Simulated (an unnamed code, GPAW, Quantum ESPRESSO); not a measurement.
# Bands by layer and vacuum level of monolayer H-TaS2, part 2 of 8

How far below the vacuum do the levels of monolayer H-TaS2 lie, and where along the normal do they sit? The plain 1×1 cell leaves out the charge-density wave that the real sheet forms. Spin–orbit coupling is left out of the bands unless a step names it.

unnamed code, Quantum ESPRESSO 7.5 and GPAW 26.7.0; DFT, LDA, plane-wave PAW, default files, scalar-relativistic (the session's first sound run).

So far. Step 2 (The crystal that the slab is cut from): At this lattice the functional leaves a pressure of -5.4 GPa, which narrows the bands against the functional's own equilibrium. At the Fermi level the DOS is 2.36 states/eV a cell, and on the broadened curves Ta 5d holds 73 % of the total there.

## (3) Relaxing the atoms

System of this step: TaS2. The cell holds 3 atoms: 2 S and 1 Ta. Its edges and angles: a = 3.338 Å, b = 3.338 Å, c = 18.101 Å, α = 90.0°, β = 90.0°, γ = 120.0°. It derives from TaS2. How the cell was made: sheets cut from a layered crystal; 1 sheet. Regions: L1, 1 atom (1 S); L2, 1 atom (1 Ta); L3, 1 atom (1 S). Vacuum lies along c.

Levels and vacuum steps follow bond lengths, so the atoms are relaxed first. A dispersion term is on. Its parameters are those fitted for PBE, a rough choice beside LDA, which binds strongly by itself.

input.yaml reads:

```yaml
crystal:
  lattice:
    - [3.337626032, 0.0, 0.0]
    - [-1.668813016, 2.890468932, 0.0]
    - [0.0, 0.0, 18.1014127913]
  atoms:
    - { symbol: S, position: [0.0, 0.0, 0.5856677] }
    - { symbol: Ta, position: [0.333333333, 0.666666667, 0.50004529], spin: -0.6 }
    - { symbol: S, position: [0.0, 0.0, 0.4143323] }
magnetization:
  spin_polarized: true
kpoints:
  mp_grid: { grid: [12, 12, 1] }
scf:
  occupations: { method: fermi_dirac, width: 0.05 }
  n_extra_bands: 8
hamiltonian:
  xc: lda
  pseudopotentials: { kind: paw }
  dispersion: d3bj
output:
  forces: true
  write_potential: true
  volumetric_format: []
relax:
  f_tol: 0.03
  max_steps: 45
```

The run is started by

```
> dft run input.yaml --threads 8 --pin off --max-ram 14336MiB --backend cpu --events-out ev --progress --plain --runs-dir out
```

Numbers of over 12 decimals in the logs are rounded to 6 here.

What it wrote:

```text
Warning: the engine holds no damping parameters fitted to this dispersion correction and functional, so the run takes those fitted to pbe (hamiltonian.dispersion, under Limitations)
[...]
Crystal: 3 atoms, lattice volume = 174.630 Å³
Basis set: ecut = 420 eV, 3481 PW (Γ)
Bands: 21, of which v1, the nominal top of the filled ones, is band 13 counted from 1 (12 counted from 0)
Symmetry: 6 space group operations
[...]
k-points: 19 of 144 (time reversal used)
[...]
Starting moments: Σ|m| = 0.6 μB on 1 of 3 sites
[...]
SCF iter   1: F=—  HF=-11426.373080 eV  |F-HF|=—  |Δ(HF+E_count)|=         —  Δρ=1.47e-2 (↑1.32e-2 ↓1.47e-2)  dr2=1.70e0  dr2_m=1.25e-2  M=-0.361 μB ∫|m|=0.393 μB  β_m=0.30  ethr=3.10e-3  ⟨swp⟩=9.2  Hψ=5475  notcnv=0  defer=2
[...]
spin=Collinear: LDOS preconditioning applied to the charge; magnetization (m = ρ↑ − ρ↓) channel mixes plain (no charge-response kernel on spin).
SCF iter   2: F=—  HF=-11425.916181 eV  |F-HF|=—  |Δ(HF+E_count)|=   4.57e-1  Δρ=9.76e-3 (↑8.42e-3 ↓9.76e-3)  dr2=6.36e-1  dr2_m=7.27e-3  M=-0.335 μB ∫|m|=0.364 μB  β_m=0.48  ethr=3.10e-3  ⟨swp⟩=2.3  Hψ=1481  notcnv=0  defer=131
[...]
SCF iter  10: F=-11425.725753 eV  HF=-11425.725753 eV  |F-HF|=5.03e-9  |Δ(HF+E_count)|=   3.18e-8  Δρ=9.62e-7 (↑9.62e-7 ↓8.77e-7)  dr2=1.02e-8  dr2_m=6.56e-11  M=-0.000 μB ∫|m|=0.000 μB  ethr=7.15e-11  ⟨swp⟩=7.5  Hψ=4849  notcnv=0
WARN: the starting moments were not kept: the SCF closed with an absolute magnetisation of 3.2e-5 μB, where they sum to 0.6 μB in size (1 site). That is at most 0.1 of that sum. Measured as dr2_m measures the in/out step, that magnetisation stands 1.3e-10 eV from none, at or under the dr2_threshold of 2.3e-5 eV: it is no larger than a step whose dr2_m would equal this threshold. The system may hold no moment; this SC [...]
SCF 1 converged in 10 iterations: F = -11425.725753 eV  dr2 = 1.02e-8
[...]
relax step   1: F+E_penalty+E_count = -11425.72575306 eV  Δ(F+E_penalty+E_count) = +0.000e0 eV  max|allowed force component| = 4.878e-1 eV/Å  Δτ_max = 0.0000 Å  (10 SCF iters, dr2 threshold 2.25e-5 eV, accepted)
[...]
Starting moments: Σ|m| = 0.6 μB on 1 of 3 sites; this step starts from the density that it was given
[...]
iter 1 solved again at ethr=3.01e-5 eV; its pass at ethr=3.10e-3 eV (dr2=7.52e-3 eV) is discarded
[...]
SCF iter   5: F=-11425.728336 eV  HF=-11425.728335 eV  |F-HF|=4.54e-7  |Δ(HF+E_count)|=   4.77e-6  Δρ=1.31e-5 (↑1.31e-5 ↓1.31e-5)  dr2=1.10e-6  dr2_m=6.95e-12  M=-0.000 μB ∫|m|=0.000 μB  ethr=4.81e-8  ⟨swp⟩=10.2  Hψ=5817  notcnv=0
the starting moments were not kept: the SCF closed with an absolute magnetisation of 5.1e-6 μB, where they sum to 0.6 μB in size (1 site). That is at most 0.1 of that sum. Measured as dr2_m measures the in/out step, that magnetisation stands 3.4e-12 eV from none, at or under the dr2_threshold of 1.5e-5 eV: it is no larger than a step whose dr2_m would equal this threshold.
SCF 2 converged in 5 iterations: F = -11425.728336 eV  dr2 = 1.10e-6
relax step   2: F+E_penalty+E_count = -11425.72833552 eV  Δ(F+E_penalty+E_count) = -2.582e-3 eV  max|allowed force component| = 4.486e-1 eV/Å  Δτ_max = 0.0508 Å  (5 SCF iters, dr2 threshold 1.49e-5 eV, accepted)
SCF iter   1: F=—  HF=-11425.737643 eV  |F-HF|=—  |Δ(HF+E_count)|=         —  Δρ=3.85e-4 (↑3.85e-4 ↓3.85e-4)  dr2=9.91e-4  dr2_m=9.86e-9  M=-0.000 μB ∫|m|=0.000 μB  β_m=0.65  ethr=7.15e-5  ⟨swp⟩=3.9  Hψ=2367  notcnv=0  defer=134
[...]
SCF iter   5: F=-11425.738732 eV  HF=-11425.738732 eV  |F-HF|=6.27e-8  |Δ(HF+E_count)|=   6.15e-6  Δρ=5.84e-6 (↑5.83e-6 ↓5.84e-6)  dr2=2.77e-7  dr2_m=1.78e-13  M=0.000 μB ∫|m|=0.000 μB  ethr=1.76e-8  ⟨swp⟩=9.5  Hψ=5607  notcnv=0
[...]
SCF 3 converged in 5 iterations: F = -11425.738732 eV  dr2 = 2.77e-7
relax step   3: F+E_penalty+E_count = -11425.73873170 eV  Δ(F+E_penalty+E_count) = -1.040e-2 eV  max|allowed force component| = 1.203e-2 eV/Å  Δτ_max = 0.0231 Å  (5 SCF iters, dr2 threshold 1.26e-5 eV, accepted)
[...]
SCF iter   3: F=-11425.738732 eV  HF=-11425.738732 eV  |F-HF|=1.33e-8  |Δ(HF+E_count)|=   2.33e-8  Δρ=9.39e-7 (↑9.39e-7 ↓9.39e-7)  dr2=4.02e-9  dr2_m=2.29e-15  M=0.000 μB ∫|m|=0.000 μB  ethr=6.65e-11  ⟨swp⟩=7.1  Hψ=4492  notcnv=0
[...]
SCF 4 converged in 3 iterations: F = -11425.738732 eV  dr2 = 4.02e-9
relax step   4: F+E_penalty+E_count = -11425.73873183 eV  Δ(F+E_penalty+E_count) = -1.319e-7 eV  max|allowed force component| = 1.218e-2 eV/Å  Δτ_max = 0.0000 Å  (3 SCF iters, accepted)
NSCF: frozen V_eff on 19 k-points
the band table was solved once a step of the walk had ended and its energy, with any forces and stress, was formed, with the checks that follow a solve (6756 applications of the Hamiltonian). They found nothing against the state; the energy, forces and stress were not computed again (output.eigenvalues in the input reference)
WARN: The output density's exchange-correlation potential varies sharply where the density is thin. Do not read a vacuum level from v_tot or v_xc, or from such a field of the output density. On a cell that repeats whose density bears no net charge and no dipole along the vacuum's axis use v_es (v_loc + v_h of the components); under efield.dipole_correction with no amplitude use v_es + v_field, which holds any externa [...]
SCF converged after 3 iterations
Magnetization: 0.0000 μB (12.5000 up, 12.5000 down)
Absolute magnetization: 0.0000 μB (∫|ρ↑−ρ↓|, with the PAW one-centre terms)
[...]
Per-site moments (μB) at R_I (Å): [(5.436639502521601e-9, 1.013217), (9.139694280105168e-9, 1.013217), (-2.4832401733567667e-9, 1.013249)]
Free energy (F): -11425.738732 eV
[...]
Internal energy: -11425.718584 eV  (E = F + TS)
E sigma→0 (E₀):  -11425.728658 eV
Entropy (-TS):   -0.020148 eV (-6.716 meV/atom)
Fermi energy:    -1.057570 eV
[...]
--- Forces (eV/Å), atoms counted from 1 ---
  atom   1  S      0.00000000     0.00000000     0.01217300
  atom   2  Ta     0.00000000     0.00000000    -0.00135600
  atom   3  S      0.00000000     0.00000000    -0.01082510
  max |Σ_I F_I| component: 8.10e-6 eV/Å
--- Band table (eV; the first three rows and the last of 38) ---
  k-point 0 ↑: bands = [... 9 lower, -2.4452, -2.4452, -2.4114, 0.1124, 2.2150, 2.2150, 2.4464, 2.4464, ... 4 higher]
  k-point 1 ↑: bands = [... 9 lower, -2.9827, -2.6025, -2.0567, -0.0031, 2.1506, 2.2737, 2.3724, 2.4333, ... 4 higher]
  k-point 2 ↑: bands = [... 9 lower, -3.3108, -2.9736, -1.9770, -0.4046, 2.0940, 2.2166, 2.2196, 2.9585, ... 4 higher]
  k-point 18 ↓: bands = [... 9 lower, -4.4888, -3.6994, -2.6246, -0.3909, 1.1348, 3.3417, 3.7940, 4.8468, ... 4 higher]
--- Relaxed structure (4 steps of the walk, 4 accepted, 0 SCFs on fresh bases) ---
  F+E_penalty+E_count = -11425.73873183 eV   max|allowed force component| = 1.218e-2 eV/Å
  atoms:
    - { symbol: S, position: [-2.5716713921718452e-17, -1.2335811399084735e-17, 0.584165] }
    - { symbol: Ta, position: [0.333333, 0.666667, 0.500017] }
[...]
```

Elapsed: 5.2 s, on 8 threads of Intel Xeon at 2.60GHz (Ice Lake), shared host; peak memory 0.64 GiB.

Step by step:

| step | energy less that of the first step (eV) | largest force component (eV/Å) |
| --- | --- | --- |
| 1 | 0.0000 | 0.4879 |
| 2 | -0.0026 | 0.4486 |
| 3 | -0.0130 | 0.0120 |
| 4 | -0.0130 | 0.0122 |

Forces are held to the 6 operations that the run works with; a distortion that breaks them can't arise in this run.

The atoms that moved most (Å):

| atom | dx | dy | dz | length |
| --- | --- | --- | --- | --- |
| S3 | 0.000 | 0.000 | 0.028 | 0.028 |
| S1 | 0.000 | 0.000 | -0.027 | 0.027 |

The relaxed structure:

```cif
data_structure
_symmetry_space_group_name_H-M 'P 1'
_symmetry_Int_Tables_number 1
_cell_length_a 3.3376
_cell_length_b 3.3376
_cell_length_c 18.1014
_cell_angle_alpha 90.000
_cell_angle_beta 90.000
_cell_angle_gamma 120.000
_cell_volume 174.63
loop_
_atom_site_label
_atom_site_type_symbol
_atom_site_fract_x
_atom_site_fract_y
_atom_site_fract_z
_atom_site_occupancy
S1 S 0.00000 0.00000 0.58416 1
Ta2 Ta 0.33333 0.66667 0.50002 1
S3 S 0.00000 0.00000 0.41586 1
```

Numbers from this step:

```yaml
free_energy: -11425.7387 eV
energy_at_zero_smearing: -11425.7287 eV
smearing_term_ts: 0.02015 eV
fermi_energy: -1.058 eV
work_function_upper_face: 6.224 eV
work_function_lower_face: 6.224 eV
```

The relaxation ends 4.3 meV an atom lower, with a largest force component of 0.012 eV/Å. No moment survives the cycle: this start ends non-magnetic.

## (4) Bands by layer

The main run: bands along the zone's path, the projected DOS and the planar potential.

input.yaml reads:

```yaml
crystal:
  lattice:
    - [3.337626032, 0.0, 0.0]
    - [-1.668813016, 2.890468932, 0.0]
    - [0.0, 0.0, 18.1014127913]
  atoms:
    - { symbol: S, position: [0.0, 0.0, 0.5841645588] }
    - { symbol: Ta, position: [0.3333333333, 0.6666666667, 0.5000173879], spin: -0.6 }
    - { symbol: S, position: [0.0, 0.0, 0.4158633433] }
magnetization:
  spin_polarized: true
kpoints:
  mp_grid: { grid: [12, 12, 1] }
scf:
  occupations: { method: fermi_dirac, width: 0.05 }
  n_extra_bands: 8
hamiltonian:
  xc: lda
  pseudopotentials: { kind: paw }
output:
  forces: true
  write_potential: true
  volumetric_format: []
  efg: { contact_densities: true }
  dos:
    projected: true
    de: 0.05
    e_range: [-30, 12]
    method: { smearing: { sigma: 0.15, scheme: gaussian } }
  eigenstates:
    kpoints:
      - [0.33333333, 0.33333333, 0.0]
      - [0.31666667, 0.31666667, 0.0]
      - [0.3, 0.3, 0.0]
      - [0.28333333, 0.28333333, 0.0]
      - [0.26666667, 0.26666667, 0.0]
      - [0.25, 0.25, 0.0]
      # [... 40 more points ...]
      - [0.36666667, 0.26666667, 0.0]
      - [0.35, 0.3, 0.0]
    e_range: [-8.0, 4.0]
    unfold:
      supercell_matrix: [[1, 0, 0], [0, 1, 0], [0, 0, 1]]
      layers:
        axis: 3
        edges: [0.194886, 0.436902, 0.466867, 0.533161, 0.563105, 0.805142]
```

What it wrote:

```text
Warning: the atoms were moved onto the symmetric positions of the space group found under crystal.symmetry.tolerance 1.0e-5 (fractional; no operation is sought that the atoms, as they stand in a round, miss by more than twice it, and no atom is moved by as much as it), and the run uses the moved positions. Before a round's move an operation carried an atom to 8.29e-5 Å from where it should land, the largest such dist [...]
[...]
Crystal: 3 atoms, lattice volume = 174.630 Å³
Basis set: ecut = 420 eV, 3481 PW (Γ)
Bands: 21, of which v1, the nominal top of the filled ones, is band 13 counted from 1 (12 counted from 0)
Symmetry: 12 space group operations
[...]
k-points: 19 of 144 (time reversal used)
[...]
Starting moments: Σ|m| = 0.6 μB on 1 of 3 sites
[...]
SCF iter   1: F=—  HF=-11425.594600 eV  |F-HF|=—  |Δ(HF+E_count)|=         —  Δρ=1.65e-2 (↑1.29e-2 ↓1.65e-2)  dr2=1.76e0  dr2_m=3.77e-2  M=-0.115 μB ∫|m|=0.121 μB  β_m=0.30  ethr=3.10e-3  ⟨swp⟩=9.2  Hψ=5465  notcnv=0  defer=5
[...]
SCF iter  11: F=-11424.878158 eV  HF=-11424.878158 eV  |F-HF|=2.91e-11  |Δ(HF+E_count)|=  3.15e-10  Δρ=1.27e-7 (↑1.10e-7 ↓1.27e-7)  dr2=9.37e-11  dr2_m=7.42e-12  M=-0.000 μB ∫|m|=0.000 μB  ethr=3.38e-12  ⟨swp⟩=14.7  Hψ=6288  notcnv=0
SCF 1 converged in 11 iterations: F = -11424.878158 eV  dr2 = 9.37e-11
[...]
SCF converged after 11 iterations
Magnetization: -0.0000 μB (12.5000 up, 12.5000 down)
Absolute magnetization: 0.0000 μB (∫|ρ↑−ρ↓|, with the PAW one-centre terms)
[...]
Per-site moments (μB) at R_I (Å): [(-3.4873064625591606e-7, 1.013233), (-5.3039396131561e-6, 1.013233), (-3.4873064628349784e-7, 1.013233)]
Free energy (F): -11424.878158 eV
[...]
Internal energy: -11424.858009 eV  (E = F + TS)
E sigma→0 (E₀):  -11424.868083 eV
Entropy (-TS):   -0.020148 eV (-6.716 meV/atom)
Fermi energy:    -1.057557 eV
[...]
--- Forces (eV/Å), atoms counted from 1 ---
  atom   1  S      0.00000000     0.00000000     0.09943093
  atom   2  Ta    -0.00000000     0.00000000     0.00000000
  atom   3  S      0.00000000     0.00000000    -0.09943093
  max |Σ_I F_I| component: 1.53e-16 eV/Å
[...]
atom   1  S  V_zz =    -5.225441   η = 0.0000   by run symmetry: allowed
            electrostatic potential = -1625.628981 V   contact ρ = 19605.589511 e/Å³   contact ρ_s (e/Å³): all electrons +0.000000, valence +0.000000
  atom   2  Ta V_zz =   -17.576542   η = 0.0000   by run symmetry: allowed
[...]
atom   3  S  V_zz =    -5.225441   η = 0.0000   by run symmetry: allowed
[...]
--- Band table (eV; the first three rows and the last of 38) ---
  k-point 0 ↑: bands = [... 9 lower, -2.4452, -2.4452, -2.4114, 0.1125, 2.2150, 2.2150, 2.4464, 2.4464, ... 4 higher]
  k-point 1 ↑: bands = [... 9 lower, -2.9827, -2.6025, -2.0567, -0.0031, 2.1506, 2.2737, 2.3724, 2.4333, ... 4 higher]
  k-point 2 ↑: bands = [... 9 lower, -3.3108, -2.9736, -1.9770, -0.4046, 2.0940, 2.2166, 2.2196, 2.9585, ... 4 higher]
  k-point 18 ↓: bands = [... 9 lower, -4.4888, -3.6994, -2.6246, -0.3909, 1.1348, 3.3417, 3.7940, 4.8468, ... 4 higher]
```

It took 6.3 s on 8 threads; peak memory 0.7 GiB; 40 s of CPU time.

This step gave:

```
free energy                                    : -11424.8782 eV
energy at zero smearing                        : -11424.8681 eV
symmetry operations                            : 12
share of occupied states in no projected shell : 0.012 of the occupied states in the window
DOS at the Fermi level                         : 2.444 states/eV/cell
```

A(k,E), total, spin up over k along the path and E. Zero: Fermi level.

Values in eV⁻¹, 12 rows by 16 columns, each cell a mean:
```
0.72 0.11 0.09 0.14 0.15 0.19 0.22 0.20 0.16 0.12 0.09 0.07 0.06 0.06 0.13 0.74
0.38 0.11 0.08 0.10 0.32 0.93 0.99 0.99 0.62 0.13 0.07 0.07 0.07 0.07 0.13 0.39
0.77 0.93 0.67 0.84 0.87 0.26 0.17 0.19 0.57 0.91 0.35 0.27 0.42 0.76 0.95 0.76
0.13 0.28 0.87 1.10 0.95 0.75 0.39 0.56 0.78 0.68 1.03 1.07 0.93 0.50 0.21 0.13
0.98 1.00 0.80 0.54 0.52 1.50 2.74 2.18 1.06 1.09 1.78 1.92 1.91 1.55 1.02 0.98
0.77 0.56 1.09 1.39 2.36 2.14 1.64 1.81 2.31 1.81 0.91 0.40 0.31 0.75 0.87 0.78
1.45 1.94 1.29 1.48 1.01 1.15 0.84 1.05 1.07 1.11 0.87 1.07 1.13 1.15 1.61 1.46
1.37 1.11 1.81 1.38 0.89 0.18 0.11 0.13 0.51 1.13 1.76 1.84 1.62 1.31 1.07 1.35
1.90 1.79 1.21 1.15 0.93 0.35 0.16 0.21 0.67 1.07 0.83 0.40 0.56 0.88 1.47 1.89
0.29 0.32 0.24 0.12 0.23 0.77 0.93 0.89 0.47 0.16 0.44 0.95 0.97 0.99 0.69 0.30
0.06 0.06 0.05 0.04 0.04 0.06 0.08 0.07 0.05 0.04 0.05 0.10 0.15 0.11 0.07 0.06
0.03 0.03 0.03 0.02 0.02 0.02 0.03 0.03 0.02 0.02 0.03 0.03 0.04 0.03 0.03 0.03
```
Columns: k along the path (Å⁻¹) from 0 to 2.97; rows upwards: E (eV) from -7.7 to 2.34.

A(k,E), total, spin dn over k along the path and E. Zero: Fermi level.

Values in eV⁻¹, 12 rows by 16 columns, each cell a mean:
```
0.72 0.11 0.09 0.14 0.15 0.19 0.22 0.20 0.16 0.12 0.09 0.07 0.06 0.06 0.13 0.74
0.38 0.11 0.08 0.10 0.32 0.93 0.99 0.99 0.62 0.13 0.07 0.07 0.07 0.07 0.13 0.39
0.77 0.93 0.67 0.84 0.87 0.26 0.17 0.19 0.57 0.91 0.35 0.27 0.42 0.76 0.95 0.76
0.13 0.28 0.87 1.10 0.95 0.75 0.39 0.56 0.78 0.68 1.03 1.07 0.93 0.50 0.21 0.13
0.98 1.00 0.80 0.54 0.52 1.50 2.74 2.18 1.06 1.09 1.78 1.92 1.91 1.55 1.02 0.98
0.77 0.56 1.09 1.39 2.36 2.14 1.64 1.81 2.31 1.81 0.91 0.40 0.31 0.75 0.87 0.78
1.45 1.94 1.29 1.48 1.01 1.15 0.84 1.05 1.07 1.11 0.87 1.07 1.13 1.15 1.61 1.46
1.37 1.11 1.81 1.38 0.89 0.18 0.11 0.13 0.51 1.13 1.76 1.84 1.62 1.31 1.07 1.35
1.90 1.79 1.21 1.15 0.93 0.35 0.16 0.21 0.67 1.07 0.83 0.40 0.56 0.88 1.47 1.89
0.29 0.32 0.24 0.12 0.23 0.77 0.93 0.89 0.47 0.16 0.44 0.95 0.97 0.99 0.69 0.30
0.06 0.06 0.05 0.04 0.04 0.06 0.08 0.07 0.05 0.04 0.05 0.10 0.15 0.11 0.07 0.06
0.03 0.03 0.03 0.02 0.02 0.02 0.03 0.03 0.02 0.02 0.03 0.03 0.04 0.03 0.03 0.03
```
Columns: k along the path (Å⁻¹) from 0 to 2.97; rows upwards: E (eV) from -7.7 to 2.34.

A(k,E), top over k along the path and E. Zero: Fermi level.

Ten even steps from '0' (0.01 eV⁻¹) to '9' (1.82 eV⁻¹), each cell a mean:
```
000000000000000000000000000000
000000000000000000000000000000
000000000023332100000000000000
100000001221111220000000000001
011000122000000012100000001110
000122210000000001221122221000
000012333311011221112111100000
012455433355555445554555422110
444211111248985311257777854444
111013444553125565421111142111
432353357644444653431100015334
457865453132223234223443446854
565322421210000222421122222355
554457222000000023268654444445
211343420000000001323555542112
776423332000000013310011134567
334331002331112321133100013543
000000000012321000001344442000
000000000000000000000001100000
000000000000000000000000000000
000000000000000000000000000000
000000000000000000000000000000
```
Columns: k along the path (Å⁻¹) from 0 to 2.97; rows upwards: E (eV) from -7.7 to 2.34.

A(k,E), middle over k along the path and E. Zero: Fermi level.

Ten even steps from '_' (0.01 eV⁻¹) to '@' (2.06 eV⁻¹), each cell a mean:
```
##==__________________________________________________..++##
..________________________________________________________..
..________________..::------::..__________________________..
##==..__________::==::......::==--____________________..++##
--**##--....::==--..____________::==::__________..::++##++--
____::++####++::__________________..++++====++++**++--..____
________........____________________..::==--::....__________
______........____....::::::............::::::::....________
::::..____________..--==++==--::....::------::::::::....::::
__________..--========::..::--==****--..__________..________
______..::....--++####%%@@@@####==::--::..__________....____
....::--::::::::..::****++++**--::::....::::::::::::::--....
====--::....::..::==::______..==--..::................::====
--------====::--==..____________----::==++============------
..____..::--==--..________________::--::..............____..
::----::::--====--..____________::====..__________....::::::
....::::::..__..--====::..::--==--....----..________..::....
____________________::--====::..________..::::::::::..______
____________________________________________________________
____________________________________________________________
____________________________________________________________
____________________________________________________________
```
Columns: k along the path (Å⁻¹) from 0 to 2.97; rows upwards: E (eV) from -7.7 to 2.34.

[end of part 2 of 8]

[Logs are printed without paths, hosts, clocks, repeated set-up lines and the standing remarks that a program may print on its own settings, such as how far it seeks lower states.]

[Hosts, paths, dates, database ids (printed as entryN), source tags and the programs' standing remarks are cut or masked in the printed files.]

[Maps of the electrostatic potential energy from the unnamed code leave out the sawtooth potential of an applied field or a dipole correction, so their vacuum need not be flat; work functions include it.]
